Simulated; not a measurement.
# GaSb (F-43m): phonons and vibrational spectra, part 2 of 3

Task: relax GaSb (F-43m), then find its harmonic phonons.

DFT PBEsol, scalar-relativistic, plane waves, PAW; PAW set soft_1.

So far. Step 3 (Relaxing to small forces for the phonons): The forces vanish by symmetry and the pressure is 0.000 GPa, within the tolerances set. The cell now holds 28.53 Å³/atom. The relaxed cell has a = 6.112 Å (conventional setting).

The database entry behind the starting cell differs from later determinations by our own check (about 0.4 % long), so it need not match the best structure at ambient conditions.

In doubt: the program warns that the response may not be converged on this k-mesh (step 5), which bears on dielectric and field responses.

### Step 4. Zone-centre response

The zone centre comes first: it holds the modes that light can see, as far as symmetry allows. No field response is asked, since the mesh shows no gap.

File input.yaml:

```yaml
crystal:
  lattice:
    - [0.0, 3.0557683153, 3.0557683153]
    - [3.0557683153, 0.0, 3.0557683153]
    - [3.0557683153, 3.0557683153, 0.0]
  atoms:
    - { symbol: Ga, position: [0.0, 0.0, 0.0] }
    - { symbol: Sb, position: [0.25, 0.25, 0.25] }
kpoints:
  mp_grid: { grid: [12, 12, 12] }
hamiltonian:
  xc: pbesol
  pseudopotentials: { kind: paw, paw: { folder: soft_1 }, xc_functional: pbe }
scf:
  occupations: { method: methfessel_paxton, width: 0.2 }
output:
  eigenvalues: true
phonons:
  method: dfpt
```

Run with:

```sh
> dft run input.yaml --threads 4 --pin off --max-ram 10240MiB --backend cpu --events-out ev --progress --plain --runs-dir out
```

Numbers of over 12 decimals in the logs are rounded to 6 here.

What it wrote:

```text
zone centre: on kpoints.mp_grid the ground state, and the responses unless they are solved on pairs of k-points, stand on 163 of the mesh's 1728 k-points, reduced under 8 symmetry operations, with k and −k counted as one. Each operation leaves every solved displacement unchanged or reverses it
[...]
Crystal: 2 atoms, lattice volume = 57.068 Å³
Basis set: ecut = 420 eV, 1139 PW (Γ), exchange–correlation on 60×60×60 points (8 copies of the dense FFT grid, shifted against one another)
Bands: 18, of which v1, the nominal top of the filled ones, is band 14 counted from 1 (13 counted from 0)
Symmetry: 24 space group operations
k-points: 163 of 1728 (irreducible under 8 space group operations, time reversal used)
[...]
SCF iter   1: F=—  HF=-10151.700587 eV  |F-HF|=—  |Δ(HF+E_count)|=         —  Δρ=3.17e-2  dr2=4.10e-1  ethr=3.10e-3  ⟨swp⟩=5.7  Hψ=15235  notcnv=0
[...]
SCF iter   9: F=-10151.616557 eV  HF=-10151.616557 eV  |F-HF|=1.27e-11  |Δ(HF+E_count)|=  4.13e-10  S|Δr|=    0.00e0  Δρ=1.64e-7  dr2=9.25e-12  ethr=1.00e-12  ⟨swp⟩=5.0  Hψ=16197  notcnv=0
SCF 1 converged in 9 iterations: F = -10151.616557 eV  dr2 = 9.25e-12
[...]
DFPT response loops at Γ: preconditioner auto → Kerker (q_TF=auto, 2.423 Å⁻¹) (partly filled bands, converged f_vac=0.078); β = 1.00, the filter's whole step (`scf.mixing.beta` (0.50) is not read by the response loops under this deck's `scf.mixing.preconditioner`; to damp them name `kerker` or `kerker_dos`, under which they read `scf.mixing.beta`, and type it under 1.00, their step now; both keys bind the ground state too); Broyden in place of MSR1
SCF converged after 9 iterations
[...]
Free energy (F): -10151.616557 eV
[...]
Internal energy: -10151.616947 eV  (E = F + TS)
E sigma→0 (E₀):  -10151.616655 eV
Entropy (-TS):   0.000390 eV (0.195 meV/atom)
Fermi energy:    7.765760 eV
[...]
--- Band table (eV; the first three rows and the last of 163) ---
  k-point 0: bands = [... 10 lower, -3.8072, 7.7180, 7.7180, 7.7180, 7.7233, 10.4877, 10.4877, 10.4877]
  k-point 1: bands = [... 10 lower, -3.7353, 6.3957, 7.5937, 7.5937, 8.5988, 10.6585, 10.6585, 10.7343]
  k-point 2: bands = [... 10 lower, -3.5238, 4.9952, 7.3132, 7.3132, 8.7017, 11.0325, 11.0325, 11.6355]
  k-point 162: bands = [... 10 lower, -1.3025, 1.0313, 4.3344, 4.5562, 11.3944, 11.9728, 12.1016, 12.4276]
--- Phonons (Γ-DFPT): 2 representative perturbations + reference, on 163 of 1728 k-points (Σ response iterations 6) ---
  k mesh reduced under 8 symmetry operations, with k and −k counted as one. Each operation leaves every solved displacement unchanged or reverses it
  ASR residual: 2.272e-4 → 0.000e0 eV/Å²; symmetrization residual: 9.278e-7 eV/Å²
  ASR residual per site (eV/Å²): 2.27e-4 6.71e-5
  Γ frequencies (cm⁻¹): 0.00 0.00 0.00 218.18 218.18 218.18
  non-analytic LO–TO correction: not included (Born effective charges unavailable; polar crystals: no LO–TO splitting at Γ)
```

Elapsed: 14 s, on 4 threads of Arm Neoverse V1, shared host; peak memory 0.78 GiB.

Numbers from this step:

* sum-rule residual before enforcement: 2.27e-4 eV/Å²
* point group: -43m
* highest optical mode at the zone centre (no LO-TO term): 218.2 cm⁻¹
* lowest optical zone-centre mode: 218.2 cm⁻¹

Patterns of degenerate modes are one choice out of their space. Modes at Γ, with each element's share of the kinetic energy:

| mode | frequency (cm⁻¹) | symmetry | Ga % | Sb % |
| --- | --- | --- | --- | --- |
| 1 | 0.0 | acoustic | 36 | 64 |
| 2 | 0.0 | acoustic | 36 | 64 |
| 3 | 0.0 | acoustic | 36 | 64 |
| 4 | 218.2 | T2 | 64 | 36 |
| 5 | 218.2 | T2 | 64 | 36 |
| 6 | 218.2 | T2 | 64 | 36 |

Displacements in mode 5 (218.2 cm⁻¹), the largest set to 1:
```
Ga1  0.00  1.00  0.18
Sb2  0.00 -0.57 -0.10
```

Before it was imposed, the acoustic sum rule was missed by 2.3e-4 eV/Å². Small misses are needed for a sound result but don't prove that mesh and cutoff are converged. The lowest optical mode is real, 218 cm⁻¹.

### Step 5. The dispersion

Stability and thermal properties need the whole zone. Linear response on a 4×4×4 q mesh gives force constants as far as a supercell of that size would.

input.yaml, as its differences from that of step 4:

```diff
@@ -19 +19,8 @@
   method: dfpt
+  qmesh: [4, 4, 4]
+  temperatures: { t_max: 1000, t_step: 50 }
+  qpath:
+    path:
+      - [[0.0, 0.0, 0.0], [-0.5, -0.5, 0.0], [-0.375, -0.375, 0.25]]
+      - [[-0.375, 0.0, 0.375], [0.0, 0.0, 0.0], [0.0, 0.0, 0.5], [-0.5, -0.25, 0.25], [-0.5, -0.5, 0.0]]
+    npoints: 10
```

What it wrote:

```text
Warning: phonons: the dynamical matrix that this run interpolates holds no multipole term above the dipole-dipole one, and a site of this crystal is no centre of inversion, so its interpolated transverse optical and acoustic branches and sound speeds can stay off near Gamma, and the density of states and the thermodynamics with them. What a run solves at a wave vector of phonons.qpoints, Gamma apart, where the deck admits one, is free of this, and under fd what a larger phonons.supercell samples
[...]
Crystal: 2 atoms, lattice volume = 57.068 Å³
Basis set: ecut = 420 eV, 1139 PW (Γ), exchange–correlation on 60×60×60 points (8 copies of the dense FFT grid, shifted against one another)
Bands: 18, of which v1, the nominal top of the filled ones, is band 14 counted from 1 (13 counted from 0)
Symmetry: 24 space group operations
k-points: 72 of 1728 (time reversal used)
[...]
SCF iter   1: F=—  HF=-10151.700691 eV  |F-HF|=—  |Δ(HF+E_count)|=         —  Δρ=3.17e-2  dr2=4.10e-1  ethr=3.10e-3  ⟨swp⟩=5.6  Hψ=6698  notcnv=0
[...]
SCF iter   9: F=-10151.616557 eV  HF=-10151.616557 eV  |F-HF|=1.27e-11  |Δ(HF+E_count)|=  3.73e-10  S|Δr|=    0.00e0  Δρ=1.79e-7  dr2=9.54e-12  ethr=1.00e-12  ⟨swp⟩=5.0  Hψ=7222  notcnv=0
SCF 1 converged in 9 iterations: F = -10151.616557 eV  dr2 = 9.54e-12
[...]
SCF iter   6: F=-10151.616557 eV  HF=-10151.616557 eV  |F-HF|=3.64e-12  |Δ(HF+E_count)|=  7.28e-12  S|Δr|=    0.00e0  Δρ=1.20e-7  dr2=3.61e-12  ethr=1.00e-12  ⟨swp⟩=2.4  Hψ=2828  notcnv=0
SCF 2 converged in 6 iterations: F = -10151.616557 eV  dr2 = 3.61e-12
k-points: 280 of 1728 (irreducible under 4 space group operations, time reversal used)
[...]
SCF iter   5: F=-10151.616689 eV  HF=-10151.616689 eV  |F-HF|=5.46e-12  |Δ(HF+E_count)|=  1.71e-10  Δρ=1.35e-7  dr2=6.43e-12  ethr=1.00e-12  ⟨swp⟩=6.6  Hψ=21000  notcnv=0
SCF 3 converged in 5 iterations: F = -10151.616689 eV  dr2 = 6.43e-12
NSCF: frozen V_eff on 28 k-points
DFPT response loops at Γ: preconditioner auto → Resta (q_TF=auto, 2.423 Å⁻¹)  ε∞=107.9 (no band partly filled); β = 1.00, the filter's whole step (`scf.mixing.beta` (0.50) is not read by the response loops at its default; to damp them type it under 1.00, their step now; it binds the ground state too); Broyden in place of MSR1
k-points: 621 of 4096 (irreducible under 4 space group operations, time reversal used)
[...]
SCF iter   5: F=-10151.617431 eV  HF=-10151.617431 eV  |F-HF|=7.28e-12  |Δ(HF+E_count)|=  1.82e-10  Δρ=3.29e-7  dr2=2.88e-11  ethr=1.00e-12  ⟨swp⟩=6.7  Hψ=50371  notcnv=0
SCF 4 converged in 5 iterations: F = -10151.617431 eV  dr2 = 2.88e-11
[...]
WARN: field response: the 16×16×16 k-mesh looks too coarse for the field response at k = (0.0000, 0.0000, 0.0000), direct gap 0.005 eV: take ε∞, Z* and everything formed from them as unconverged in the mesh. The response there varies over an interband length of 8.54 Å as this mesh's differences read it, which a coarse mesh reads short; the mesh's real-space period, 69.1 Å, is under 14 times that, 119.6 Å: inside a basis, on 16×16×16 points, no mesh in reach settles the response, and the basis was left for a k-mesh; the unit cell's calculation goes to no denser one, since its bounds end there (phonons.dielectric has them); [rest of the remark cut]
[...]
DFPT response loops at q = (0, 0, 0) (fractional): preconditioner auto → Kerker (q_TF=auto, 2.423 Å⁻¹) (partly filled bands, converged f_vac=0.078); β = 1.00, the filter's whole step (`scf.mixing.beta` (0.50) is not read by the response loops under this deck's `scf.mixing.preconditioner`; to damp them name `kerker` or `kerker_dos`, under which they read `scf.mixing.beta`, and type it under 1.00, their step now; both keys bind the ground state too); Broyden in place of MSR1
[...]
SCF converged after 9 iterations
[...]
Free energy (F): -10151.616557 eV
[...]
Internal energy: -10151.616947 eV  (E = F + TS)
E sigma→0 (E₀):  -10151.616655 eV
Entropy (-TS):   0.000390 eV (0.195 meV/atom)
Fermi energy:    7.765759 eV
[...]
--- Band table (eV; the first three rows and the last of 72) ---
  k-point 0: bands = [... 10 lower, -3.8072, 7.7180, 7.7180, 7.7180, 7.7233, 10.4877, 10.4877, 10.4877]
  k-point 1: bands = [... 10 lower, -3.7353, 6.3957, 7.5937, 7.5937, 8.5988, 10.6585, 10.6585, 10.7343]
  k-point 2: bands = [... 10 lower, -3.5238, 4.9952, 7.3132, 7.3132, 8.7017, 11.0325, 11.0325, 11.6355]
  k-point 71: bands = [... 10 lower, -1.3025, 1.0313, 4.3344, 4.5562, 11.3944, 11.9728, 12.1016, 12.4276]
--- Phonons (Γ-DFPT): 2 representative perturbations + reference (Σ response iterations 6) ---
  ASR residual: 2.741e-4 → 0.000e0 eV/Å²; symmetrization residual: 9.660e-7 eV/Å²
  ASR residual per site (eV/Å²): 2.74e-4 5.86e-5
  Γ frequencies (cm⁻¹): 0.00 0.00 0.00 218.18 218.18 218.18
  Unit cell's response to a homogeneous field, on a k mesh of 16×16×16: 1 representative field direction (Σ response iterations 11)
  ε∞ (high-frequency dielectric tensor):
       57.324968     0.000000    -0.000000
       -0.000000    57.324968     0.000000
        0.000000    -0.000000    57.324968
  ε⁰ (static dielectric tensor): not given — the deck does not say what the cell's rigid motions are, and on a molecule in a box or a wire the rigid rotations would enter the sum over the modes at Γ. For a crystal or a slab, whose only rigid motions are the translations, set phonons.rigid_motions: translations.
  Born effective charges Z* (e; rows j = field, columns β = displacement):
    site 0:
         2.32911   -0.00000    0.00000
        -0.00000    2.32911    0.00000
         0.00000   -0.00000    2.32911
    site 1:
        -2.32911    0.00000   -0.00000
         0.00000   -2.32911   -0.00000
        -0.00000    0.00000   -2.32911
  Z* charge neutrality: 1.213e-5 e pre-enforcement
  k-mesh period / interband length: 69.1 Å / 8.54 Å = 8.09 at k = (0.0000, 0.0000, 0.0000), direct gap 0.005 eV — UNDER 14: by this measure the k-mesh is too coarse for the response
  optical modes at Γ without the LO–TO term, one row a degenerate level:
      ω (cm⁻¹)  modes    IR ((D/Å)²/amu)
        218.18      3             8.4686
  optical modes at Γ + LO–TO along q̂ = [1.0000, 0.0000, 0.0000]:
      ω (cm⁻¹)  modes    IR ((D/Å)²/amu)
        218.18      2             5.6458
        222.36      1             2.8229
  optical modes at Γ + LO–TO along q̂ = [0.0000, 1.0000, 0.0000]:
      ω (cm⁻¹)  modes    IR ((D/Å)²/amu)
        218.18      2             5.6458
        222.36      1             2.8229
  optical modes at Γ + LO–TO along q̂ = [0.0000, 0.0000, 1.0000]:
      ω (cm⁻¹)  modes    IR ((D/Å)²/amu)
        218.18      2             5.6458
        222.36      1             2.8229
--- Phonons (arbitrary-q DFPT): 8 irreducible q on the 4×4×4 mesh ---
  q = [0.0000, 0.0000, 0.0000] (star 1, of the zone-centre solve; hermiticity 2.49e-7, symmetrization 7.10e-13): -0.00 -0.00 -0.00 218.18 218.18 218.18
  q = [0.0000, 0.0000, 0.2500] (star 8, 2 solved perturbations on 936 of 1728 k-point pairs; hermiticity 1.98e-6, symmetrization 2.40e-12): 36.61 36.61 97.41 214.46 214.46 217.73
[...]
q = [0.0000, 0.2500, 0.2500] (star 6, 4 solved perturbations in 1608 linear systems a pass and spin channel, the states on 510 of 1728 k-point pairs; hermiticity 1.69e-6, symmetrization 2.82e-13): 49.08 49.08 99.34 206.78 206.78 221.57
[...]
sum rule: each row above includes the acoustic sum rule's correction from the zone centre's row sums; it moved no ω² by more than (1.03 cm⁻¹)²
  mesh force constants: q→R imaginary residual 2.00e-18; ASR residual 2.741e-4 → 0.000e0 eV/Å²; symmetrization residual 6.217e-15 eV/Å²
  interpolated dispersion: 63 rows × 6 modes
  density of states and harmonic sums: on the 20×20×20 q-mesh, interpolated from the force constants of a 4×4×4 supercell (with the dipole–dipole term)
  largest difference from the sums on the solved wave vectors: F 1.18e-2 eV, S 1.58e-5 and C_V 4.01e-6 eV/K
  zero-point energy: 0.052942 eV/cell   skipped modes (ω ≤ 0): 3   left out of the sums: 6.25e-5 of the cell's modes: C_V's classical limit lies that fraction below 3 k_B per atom; for a crystal, a wire or a layer, F and S can be off by more, and a phonons.interpolated_qmesh denser along its periods is the remedy for the sampling
```

Elapsed: 7.9 min, on 4 threads; peak memory 4 GiB; 31 min of CPU time.

This step gave:

* sum-rule residual before enforcement: 2.74e-4 eV/Å²
* lowest frequency on the path: 0 cm⁻¹
* highest frequency on the path or at a solved wavevector: 224.2 cm⁻¹
* mean frequency: 142.3 cm⁻¹
* Debye temperature (second moment): 293 K
* logarithmic mean frequency: 121.5 cm⁻¹
* lowest mode on the q mesh (acoustic modes at Γ apart): 36.61 cm⁻¹
* zero-point energy per atom: 26.47 meV
* heat capacity at 300 K: 23.8 J/(mol atoms K)
* vibrational entropy at 300 K: 39.00 J/(mol atoms K)
* edges of the widest gap between branches, on path and mesh: 155.5, 177.3 cm⁻¹

Frequencies (cm⁻¹) solved at each irreducible wavevector; negative means imaginary. Frequencies by wavevector, by row:

| q in reciprocal lattice units | star | mode 1 | mode 2 | mode 3 | mode 4 | mode 5 | mode 6 |
| --- | --- | --- | --- | --- | --- | --- | --- |
| 0 0 0 | 1 | 0 | 0 | 0 | 218.2 | 218.2 | 218.2 |
| 0 0 0.25 | 8 | 36.6 | 36.6 | 97.4 | 214.5 | 214.5 | 217.7 |
| 0 0 -0.5 | 4 | 41.8 | 41.8 | 150.2 | 196.4 | 213.1 | 213.1 |
| 0 0.25 0.25 | 6 | 49.1 | 49.1 | 99.3 | 206.8 | 206.8 | 221.6 |
| 0 0.25 -0.5 | 24 | 52.5 | 73.6 | 131.6 | 190.8 | 205.7 | 212.1 |
| 0 0.25 -0.25 | 12 | 51.9 | 73.5 | 118.8 | 190.2 | 208 | 215.4 |
| 0 -0.5 -0.5 | 3 | 51.4 | 51.4 | 155.5 | 203.3 | 204.1 | 204.1 |
| 0.25 -0.5 -0.25 | 6 | 72.3 | 75.9 | 136.7 | 177.3 | 204.9 | 208.5 |

Interpolated from a 4×4×4 q mesh. The phonon branches at the labelled points (cm⁻¹):

| point | branch 1 | branch 2 | branch 3 | branch 4 | branch 5 | branch 6 |
| --- | --- | --- | --- | --- | --- | --- |
| Γ | 0 | 0 | 0 | 218 | 218 | 222 |
| halfway | 49 | 49 | 99 | 207 | 207 | 222 |
| X | 51 | 51 | 156 | 203 | 204 | 204 |
| halfway | 54 | 60 | 151 | 195 | 204 | 208 |
| U | 58 | 72 | 141 | 183 | 204 | 211 |
| jump to K | 58 | 72 | 141 | 183 | 204 | 211 |
| halfway | 43 | 65 | 100 | 206 | 212 | 216 |
| Γ | 0 | 0 | 0 | 218 | 218 | 222 |
| halfway | 37 | 37 | 97 | 214 | 214 | 218 |
| L | 42 | 42 | 150 | 196 | 213 | 213 |
| halfway | 57 | 69 | 136 | 184 | 208 | 212 |
| W | 72 | 76 | 137 | 177 | 205 | 208 |
| halfway | 62 | 64 | 147 | 190 | 206 | 207 |
| X | 51 | 51 | 156 | 203 | 204 | 204 |

The phonon branches as a text plot (rows in cm⁻¹):

```
    220 |********            ****************
    210 |   **** ***  ************          ********************
    201 |       ************   *               ***       ****  **
    192 |              **    **                   ****        *
    182 |                ****                         **** ***
    173 |                                                 *
    163 |
    154 |           ****                         *            ***
    145 |         **    ***                     * ***       **
    135 |                  *                   *     *******
    126 |        *          ***               *
    117 |       *                            *
    107 |                      *
     98 |      *                *           *
     89 |                        *
     79 |    **            **              *             ***
     70 |               ***  ***  **                  ********
     61 |   *          * ****   *         *         ****     **
     51 |      **********    *** *  *              ***         **
     42 |  * **                 * **     *   *******
     33 |   *                    ***       **
     23 | **                        **  * *
     14 | *                          *   *
      5 |*                            ***
         Γ           X  U|K            Γ         L        W     X
```

Tetrahedra on a 20×20×20 mesh, mean over bins of 2 cm-1. Interpolated from a 4×4×4 q mesh. Table of phonon density of states by wavenumber; read off at these points:

| wavenumber (cm⁻¹) | phonon density of states (1/cm⁻¹/cell) |
| --- | --- |
| 1.0 | 0 |
| 7.0 | 1.5e-4 |
| 13.0 | 7.6e-4 |
| 19.0 | 0.0018 |
| 25.0 | 0.00348 |
| 31.0 | 0.00618 |
| 37.0 | 0.0114 |
| 43.0 | 0.0412 |
| 49.0 | 0.0464 |
| 53.0 | 0.0748 |
| 55.0 | 0.0731 |
| 61.0 | 0.0537 |
| 67.0 | 0.0506 |
| 73.0 | 0.0717 |
| 79.0 | 0.00245 |
| 85.0 | 0.00298 |
| 91.0 | 0.00381 |
| 97.0 | 0.00468 |
| 103.0 | 0.00594 |
| 109.0 | 0.00764 |
| 117.0 | 0.0109 |
| 123.0 | 0.0151 |
| 129.0 | 0.0234 |
| 135.0 | 0.0588 |
| 141.0 | 0.0193 |
| 147.0 | 0.00908 |
| 153.0 | 0.00229 |
| 159.0 | 0 |
| 165.0 | 0 |
| 171.0 | 0 |
| 177.0 | 0.00131 |
| 183.0 | 0.0327 |
| 189.0 | 0.0308 |
| 195.0 | 0.0306 |
| 201.0 | 0.0273 |
| 207.0 | 0.142 |
| 213.0 | 0.244 |
| 219.0 | 0.0187 |
| 225.0 | 1.1e-4 |

The partial phonon density of states has structure finer than the step of the table below, so its rows give means over 10 cm⁻¹, whole bins alone (the curve runs from -10 to 241 cm⁻¹). Peaks (cm⁻¹: height): Ga 54.7: 0.0290, 212.4: 0.114; Sb 54.7: 0.0435, 135.1: 0.0403, 212.4: 0.0726.

Phonopy on the run's constants, 17x17x17 mesh, Gaussian sigma 2.0 cm-1. Interpolated from a 4×4×4 q mesh. Partial phonon density of states against wavenumber; means over each step; values in 1/cm⁻¹/cell:

| wavenumber (cm⁻¹) | Ga | Sb |
| --- | --- | --- |
| 0 | 2.3e-5 | 3.6e-5 |
| 10 | 2.0e-4 | 3.5e-4 |
| 20 | 8.7e-4 | 0.00149 |
| 30 | 0.00223 | 0.00376 |
| 40 | 0.00904 | 0.0148 |
| 50 | 0.0214 | 0.0330 |
| 60 | 0.0235 | 0.0347 |
| 70 | 0.0219 | 0.0308 |
| 80 | 0.00359 | 0.00539 |
| 90 | 0.00118 | 0.00249 |
| 100 | 0.00164 | 0.00373 |
| 110 | 0.00230 | 0.00584 |
| 120 | 0.00317 | 0.00988 |
| 130 | 0.00464 | 0.0253 |
| 140 | 0.00260 | 0.0238 |
| 150 | 3.8e-4 | 0.00572 |
| 160 | 2.3e-6 | 2.1e-4 |
| 170 | 2.5e-4 | 1.3e-5 |
| 180 | 0.0193 | 0.00207 |
| 190 | 0.0253 | 0.00492 |
| 200 | 0.0333 | 0.0158 |
| 210 | 0.0981 | 0.0615 |
| 220 | 0.0247 | 0.0141 |
| 230 | 5.0e-4 | 2.6e-4 |

(Continued in part 3 of 3.)

[Logs are printed without paths, hosts, clocks, repeated set-up lines and the standing remarks that a program may print on its own settings, such as how far it seeks lower states.]

[Hosts, paths, dates, database ids (printed as entryN), source tags and the programs' standing remarks are cut or masked in the printed files.]
